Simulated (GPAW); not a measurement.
An input for GPAW 26.7.0 (Ga2O3 (R-3c)):

```python
import json
import numpy as np
from gpaw.mpi import world
from gpaw.response.g0w0 import G0W0

gw = G0W0('full.gpw',
    filename='gw',
    kpts=[0, 2],
    bands=(22, 26),
    ecut=96,
    nbands=207,
    integrate_gamma='WS',
    frequencies={'type': 'nonlinear', 'domega0': 0.1, 'omega2': 15.0},
    eta=0.1,
    nblocksmax=True)
gw.calculate()
res = {mode: {k: v for k, v in r.items() if k != 'sigma_eskwn'}
       for mode, r in gw.all_results.items()}

if world.rank == 0:
    with open('result.json', 'w') as f:
        json.dump(res, f, default=lambda x: x.tolist())
```

```sh
mpirun -n 4 gpaw python run.py
```

The stored states that it reads are on a 4×4×4 mesh. The structure is trigonal, space group R-3c (No. 167). The conventional cell has a = 4.997 Å, b = 4.997 Å, c = 13.451 Å, α = 90.00°, β = 90.00°, γ = 120.00°. Nearest to Ga lie 6 O at 1.93 to 2.08 Å. Nearest to O lie 4 Ga at 1.93 to 2.08 Å. Farther neighbours and most contacts between anions are not listed.

Question: Estimate wall time and host memory on 4 MPI ranks of Intel Xeon Platinum 8488C (Sapphire Rapids), shared host.

It took 8.9 min; on shared hardware allow 4.5 min to 18 min. Peak host memory was 2.4 GiB.

The screening grows as filled bands × empty bands × pairs of k points, times the square of the screening basis for the matrix.

[Paths, hosts, dates, memory and timing lines, banners, echoed tables and standing remarks are left out of the program output.]

[Logs are printed without paths, hosts, clocks, repeated set-up lines and the standing remarks that a program may print on its own settings, such as how far it seeks lower states.]

[Runs of the session that timed out or met a known fault of the program may be left out.]

[Hosts, paths, dates, database ids (printed as entryN), source tags and the programs' standing remarks are cut or masked in the printed files.]
